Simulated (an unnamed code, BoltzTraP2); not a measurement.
# How the level of theory moves the band edges of C (Diamond)

Aim: how much do the gap and the masses of C (Diamond) depend on the level of theory, and what does each level cost?

Method: DFT PBE, scalar-relativistic, plane waves, PAW, in the first sound run; inputs show where later runs differ, in the unnamed code.

## (1) The structure

Symmetry: Fd-3m, No. 227, cubic system. Conventional cell: a = 3.567 Å, b = 3.567 Å, c = 3.567 Å, α = 90.00°, β = 90.00°, γ = 90.00°. Nearest to C lie 4 C at 1.54 Å.

As a file:

```cif
data_structure
_symmetry_space_group_name_H-M 'P 1'
_symmetry_Int_Tables_number 1
_cell_length_a 2.5221
_cell_length_b 2.5221
_cell_length_c 2.5221
_cell_angle_alpha 60.000
_cell_angle_beta 60.000
_cell_angle_gamma 60.000
_cell_volume 11.34
loop_
_atom_site_label
_atom_site_type_symbol
_atom_site_fract_x
_atom_site_fract_y
_atom_site_fract_z
_atom_site_occupancy
C1 C 0.50000 0.50000 0.50000 1
C2 C 0.75000 0.75000 0.75000 1
```

## (2) The cell as tabulated

The cell keeps its given size, so that the results do not carry the functional's error in volume. Symmetry or small forces leave the ions in place.

input.yaml reads:

```yaml
crystal:
  lattice:
    - [0.0, 1.78337, 1.78337]
    - [1.78337, 0.0, 1.78337]
    - [1.78337, 1.78337, 0.0]
  atoms:
    - { symbol: C, position: [0.5, 0.5, 0.5] }
    - { symbol: C, position: [0.75, 0.75, 0.75] }
kpoints:
  mp_grid: { grid: [12, 12, 12] }
hamiltonian:
  xc: pbe
scf:
  occupations: { method: gaussian, width: 0.02 }
output:
  forces: true
  stress: true
  eigenvalues: true
  populations: true
```

Command:

```
$ dft run input.yaml --threads 4 --pin off --max-ram 9216MiB --backend cpu --events-out ev --progress --plain --runs-dir out
```

Numbers of over 12 decimals in the logs are rounded to 6 here.

The program printed:

```text
Engine: dft, aarch64-unknown-linux-gnu
Pseudopotentials: kind: paw
Pseudopotential: C, paw, valence charge 4, recommended cutoff 420 eV (normal), C.paw
Functional definition: PBE
  parameter kappa = 0.804
  parameter beta = 0.066725
  exchange = pbe_x(kappa = kappa, mu = beta*pi^2/3)
  correlation = pbe_c(beta = beta)
Crystal: 2 atoms, lattice volume = 11.344 Å³
[...]
k-point 1: bands = ["-7.9703", "12.0887", "12.9927", "12.9927", "19.3331", "19.3331", "19.6249", "26.7612"]
  k-point 2: bands = ["-7.3960", "9.5581", "12.2903", "12.2903", "20.2512", "20.2512", "20.7088", "27.2417"]
  k-point 71: bands = ["1.3396", "1.3396", "4.9892", "4.9892", "23.9396", "23.9396", "25.6201", "25.6201"]
--- Löwdin populations: 2 sites ---
  site symbol       q [e]
     0      C      3.9861
     1      C      3.9861
  spilling = 0.003486 (of n_electrons = 8.000000)
[key lines of the parts left out:]
SCF converged after 6 iterations
Free energy (F): -501.615583 eV
Fermi energy:    15.396530 eV
P = ⅓ Tr σ = 1.7818 GPa (17.818 kbar)
```

The job ended after 0.46 s (4 threads of Arm Neoverse V1, shared host; peak memory 0.25 GiB).

Numbers from this step:

| Property | Result |
| --- | --- |
| free energy | -501.6156 eV |
| pressure | 1.782 GPa |
| energy per atom | -250.8078 eV |
| volume per atom | 5.672 Å³ |
| VBM k | 0, 0, 0 |
| CBM k | 0, 0.3333, 0.3333 |
| gap on the ground-state mesh | 4.160 eV |
| direct gap on the ground-state mesh | 5.594 eV |

At this level the gap is 4.16 eV on the k-mesh of the self-consistent run, which can miss the band edges.

## (3) Curvature at the band edges

Central differences along 13 directions give the curvature at each extremum. Two step lengths are used, which the caption names.

input.yaml, the sections that differ from step 2:

```yaml
scf:
  occupations: { method: gaussian, width: 0.01 }
  n_extra_bands: 8
output:
  eigenvalues: true
  eigenstates:
    kpoints:
      - [0.0, 0.362899977, 0.362899977]
      - [0.0, 0.365170635, 0.365170635]
      - [0.002270657, 0.362899977, 0.365170635]
      - [0.002270657, 0.365170635, 0.362899977]
      - [0.001605597, 0.364505574, 0.366111172]
      - [-0.001605597, 0.364505574, 0.362899977]
      - [0.001605597, 0.366111172, 0.364505574]
      - [-0.001605597, 0.362899977, 0.364505574]
      [... 98 more points cut here ...]
checkpoint:
  read: start.run
  write: ck
  compress: false
  write_wavefunctions: false
  write_every: 100000
# crystal, kpoints, hamiltonian: as in step 2
```

The program printed:

```text
Warning: checkpoint.read: basis.xc_grid differs: saved 2, current 1 (points along each axis for each point of the dense box; where the key is left out runs that use forces, runs that use the stress, dielectric runs by a finite field, finite-displacement phonons, runs of phonons.displacement_patterns under a GGA or a meta-GGA, phonons by method: dfpt, dielectric runs by the response, runs on support functions, runs on [...]
[...]
Fermi energy:    15.396557 eV
[...]
--- Band table (eV; the first three rows and the last of 72) ---
  k-point 0: bands = [-8.1626, 13.3165, 13.3165, 13.3165, 18.9104, 18.9104, 18.9104, 26.5945, ... 4 higher]
  k-point 1: bands = [-7.9703, 12.0887, 12.9927, 12.9927, 19.3331, 19.3331, 19.6249, 26.7612, ... 4 higher]
  k-point 2: bands = [-7.3960, 9.5581, 12.2903, 12.2903, 20.2512, 20.2512, 20.7088, 27.2417, ... 4 higher]
  k-point 71: bands = [1.3396, 1.3396, 4.9892, 4.9892, 23.9396, 23.9396, 25.6201, 25.6201, ... 4 higher]
[key lines of the parts left out:]
SCF converged after 6 iterations
Free energy (F): -501.615582 eV
```

Run time: 0.52 s. Hardware: 4 threads; peak memory 0.23 GiB; 1.5 s of CPU time.

This step gave:

| Item | Value |
| --- | --- |
| gap | 4.136 eV |
| least direct gap at the extrema | 5.594 eV |

Principal masses from central differences at 0.008 and 0.03 1/Å; none where several bands meet, where no mass tensor could be fitted or where the gap at the point is too small for a parabola. Band extrema:

```
      band     point  k1      k2      k3  valleys in the zone  degeneracy  E - E_VBM (eV)  direct gap there (eV)  m1 (m_e)  m2 (m_e)  m3 (m_e)  DOS mass of one valley (m_e)  conductivity mass (m_e)  non-parabolicity (1/eV)
conduction  Γ-X 0.73   0  0.3629  0.3629                    6           1           4.136                  9.769     0.289     0.289      1.64                         0.516                    0.399                        -
   valence         Γ   0       0       0                    1           3               0                  5.594         -         -         -                             -                        -                        -
```

The refined gap is 4.136 eV, 24 meV under the value on the ground-state mesh, which misses an extremum. The valence top is threefold here, which spin–orbit coupling would split.

## (4) Ground state, LDA

This step: DFT LDA, scalar-relativistic, plane waves, PAW (unnamed code).

input.yaml, the sections that differ from step 3:

```yaml
hamiltonian:
  xc: lda
scf:
  occupations: { method: gaussian, width: 0.01 }
output:
  forces: true
  stress: true
  eigenvalues: true
  populations: true
  write_density: true
  write_potential: true
  elf: true
  volumetric_format: npy
# crystal, kpoints: as in step 3
# checkpoint: removed
```

The program printed:

```text
[...]
Crystal: 2 atoms, lattice volume = 11.344 Å³
Basis set: ecut = 420 eV, 229 PW (Γ)
Bands: 8, of which v1, the nominal top of the filled ones, is band 4 counted from 1 (3 counted from 0)
Symmetry: 48 space group operations
[...]
k-points: 72 of 1728
[...]
--- Stress (GPa, compression-positive) ---
      -13.091871       0.000000       0.000000
        0.000000     -13.091871       0.000000
        0.000000       0.000000     -13.091871
  P = ⅓ Tr σ = -13.0919 GPa (-130.919 kbar)
--- Band table (eV; the first three rows and the last of 72) ---
[...]
--- Löwdin populations: 2 sites ---
  site symbol       q [e]
     0      C      3.9871
     1      C      3.9871
  spilling = 0.003236 (of n_electrons = 8.000000)
[key lines of the parts left out:]
SCF converged after 6 iterations
Free energy (F): -485.971491 eV
Fermi energy:    15.125575 eV
```

It took 0.36 s on 4 threads; peak memory 0.25 GiB.

This step gave:

- free energy: -485.9715 eV
- pressure: -13.09 GPa
- energy per atom: -242.9857 eV
- gap on the ground-state mesh: 4.127 eV
- direct gap on the ground-state mesh: 5.539 eV

At this level the gap is 4.13 eV on the k-mesh of the self-consistent run, which can miss the band edges.

## (5) Curvature at the band edges, LDA

input.yaml, the sections that differ from step 4:

```yaml
scf:
  occupations: { method: gaussian, width: 0.01 }
  n_extra_bands: 8
output:
  eigenvalues: true
  eigenstates:
    kpoints:
      - [0.0, 0.364022773, 0.364022773]
      - [0.0, 0.36629343, 0.36629343]
      - [0.002270657, 0.364022773, 0.36629343]
      - [0.002270657, 0.36629343, 0.364022773]
      - [0.001605597, 0.36562837, 0.367233967]
      - [-0.001605597, 0.36562837, 0.364022773]
      - [0.001605597, 0.367233967, 0.36562837]
      - [-0.001605597, 0.364022773, 0.36562837]
      [... 98 more points cut here ...]
checkpoint:
  read: start.run
  write: ck
  compress: false
  write_wavefunctions: false
  write_every: 100000
# crystal, kpoints, hamiltonian: as in step 4
```

The program printed:

```text
[...]
Crystal: 2 atoms, lattice volume = 11.344 Å³
Basis set: ecut = 420 eV, 229 PW (Γ)
Bands: 12, of which v1, the nominal top of the filled ones, is band 4 counted from 1 (3 counted from 0)
Symmetry: 48 space group operations
[...]
k-points: 72 of 1728
[...]
Fermi energy:    15.125576 eV
[...]
--- Band table (eV; the first three rows and the last of 72) ---
  k-point 0: bands = [-8.2653, 13.0621, 13.0621, 13.0621, 18.6015, 18.6015, 18.6015, 26.5597, ... 4 higher]
  k-point 1: bands = [-8.0732, 11.8471, 12.7385, 12.7385, 19.0222, 19.0222, 19.3203, 26.6933, ... 4 higher]
  k-point 2: bands = [-7.4993, 9.3389, 12.0375, 12.0375, 19.9343, 19.9343, 20.4363, 27.0760, ... 4 higher]
  k-point 71: bands = [1.2757, 1.2757, 4.6972, 4.6972, 23.5067, 23.5067, 25.3743, 25.3743, ... 4 higher]
[key lines of the parts left out:]
SCF converged after 2 iterations
Free energy (F): -485.971491 eV
```

Run time: 0.49 s. Hardware: 4 threads; peak memory 0.23 GiB; 1.3 s of CPU time.

This step gave:

```yaml
gap: 4.101 eV
least_direct_gap_at_the_extrema: 5.539 eV
```

Principal masses from central differences at 0.008 and 0.03 1/Å; none where several bands meet, where no mass tensor could be fitted or where the gap at the point is too small for a parabola. Band extrema:

```
      band     point  k1     k2     k3  valleys in the zone  degeneracy  E - E_VBM (eV)  direct gap there (eV)  m1 (m_e)  m2 (m_e)  m3 (m_e)  DOS mass of one valley (m_e)  conductivity mass (m_e)  non-parabolicity (1/eV)
conduction  Γ-X 0.73   0  0.364  0.364                    6           1           4.101                  9.741     0.291     0.291      1.66                         0.521                    0.402                        -
   valence         Γ   0      0      0                    1           3               0                  5.539         -         -         -                             -                        -                        -
```

The gap goes from 4.14 eV at the first level to 4.10 eV.

## (6) Ground state, PBEsol

This step: DFT PBEsol, scalar-relativistic, plane waves, PAW (unnamed code).

input.yaml, the sections that differ from step 5:

```yaml
hamiltonian:
  xc: pbesol
scf:
  occupations: { method: gaussian, width: 0.01 }
output:
  forces: true
  stress: true
  eigenvalues: true
  populations: true
# crystal, kpoints: as in step 5
# checkpoint: removed
```

The program printed:

```text
[...]
Crystal: 2 atoms, lattice volume = 11.344 Å³
Basis set: ecut = 420 eV, 229 PW (Γ), exchange–correlation on 36×36×36 points (8 copies of the dense FFT grid, shifted against one another)
Bands: 8, of which v1, the nominal top of the filled ones, is band 4 counted from 1 (3 counted from 0)
Symmetry: 48 space group operations
[...]
k-points: 72 of 1728
[...]
--- Stress (GPa, compression-positive) ---
       -4.800272       0.000000      -0.000000
        0.000000      -4.800272       0.000000
        0.000000      -0.000000      -4.800272
  P = ⅓ Tr σ = -4.8003 GPa (-48.003 kbar)
--- Band table (eV; the first three rows and the last of 72) ---
[...]
--- Löwdin populations: 2 sites ---
  site symbol       q [e]
     0      C      3.9872
     1      C      3.9872
  spilling = 0.003212 (of n_electrons = 8.000000)
[key lines of the parts left out:]
SCF converged after 6 iterations
Free energy (F): -493.334133 eV
Fermi energy:    15.310200 eV
```

It took 0.36 s on 4 threads; peak memory 0.25 GiB.

This step gave:

| Quantity | Value |
| --- | --- |
| free energy | -493.3341 eV |
| pressure | -4.800 GPa |
| energy per atom | -246.6671 eV |
| gap on the ground-state mesh | 4.040 eV |
| direct gap on the ground-state mesh | 5.540 eV |

Against step 2 (now PBEsol and smearing width 0.01 eV), the gap on the ground-state mesh goes from 4.16 to 4.04 eV.

## (7) Effective masses, PBEsol

input.yaml, the sections that differ from step 6:

```yaml
scf:
  occupations: { method: gaussian, width: 0.01 }
  n_extra_bands: 8
output:
  eigenvalues: true
  eigenstates:
    kpoints:
      - [0.0, 0.367020809, 0.367020809]
      - [0.0, 0.369291466, 0.369291466]
      - [0.002270657, 0.367020809, 0.369291466]
      - [0.002270657, 0.369291466, 0.367020809]
      - [0.001605597, 0.368626406, 0.370232003]
      - [-0.001605597, 0.368626406, 0.367020809]
      - [0.001605597, 0.370232003, 0.368626406]
      - [-0.001605597, 0.367020809, 0.368626406]
      [... 98 more points cut here ...]
checkpoint:
  read: start.run
  write: ck
  compress: false
  write_wavefunctions: false
  write_every: 100000
# crystal, kpoints, hamiltonian: as in step 6
```

The program printed:

```text
[...]
Crystal: 2 atoms, lattice volume = 11.344 Å³
Basis set: ecut = 420 eV, 229 PW (Γ)
Bands: 12, of which v1, the nominal top of the filled ones, is band 4 counted from 1 (3 counted from 0)
Symmetry: 48 space group operations
[...]
k-points: 72 of 1728
[...]
Fermi energy:    15.310201 eV
[...]
--- Band table (eV; the first three rows and the last of 72) ---
  k-point 0: bands = [-8.2317, 13.2901, 13.2901, 13.2901, 18.8301, 18.8301, 18.8301, 26.6025, ... 4 higher]
  k-point 1: bands = [-8.0389, 12.0540, 12.9634, 12.9634, 19.2557, 19.2557, 19.5491, 26.7588, ... 4 higher]
  k-point 2: bands = [-7.4630, 9.5120, 12.2568, 12.2568, 20.1763, 20.1763, 20.6383, 27.2061, ... 4 higher]
  k-point 71: bands = [1.3311, 1.3311, 4.8734, 4.8734, 23.7490, 23.7490, 25.5758, 25.5758, ... 4 higher]
[key lines of the parts left out:]
SCF converged after 6 iterations
Free energy (F): -493.334133 eV
```

The job ended after 0.54 s (4 threads; peak memory 0.23 GiB).

Numbers from this step:

```yaml
gap: 4.008 eV
least_direct_gap_at_the_extrema: 5.54 eV
```

Principal masses from central differences at 0.008 and 0.03 1/Å; none where several bands meet, where no mass tensor could be fitted or where the gap at the point is too small for a parabola. Band extrema:

```
      band     point  k1     k2     k3  valleys in the zone  degeneracy  E - E_VBM (eV)  direct gap there (eV)  m1 (m_e)  m2 (m_e)  m3 (m_e)  DOS mass of one valley (m_e)  conductivity mass (m_e)  non-parabolicity (1/eV)
conduction  Γ-X 0.73   0  0.367  0.367                    6           1           4.008                  9.716     0.286     0.286      1.61                          0.51                    0.395                        -
   valence         Γ   0      0      0                    1           3               0                   5.54         -         -         -                             -                        -                        -
```

The gap goes from 4.14 eV at the first level to 4.01 eV.

(Continued in part 2 of 2.)

[Launcher and loader lines and one remark on files are left out of these logs.]

[Logs are printed without paths, hosts, clocks, repeated set-up lines and the standing remarks that a program may print on its own settings, such as how far it seeks lower states.]

[Hosts, paths, dates, database ids (printed as entryN), source tags and the programs' standing remarks are cut or masked in the printed files.]
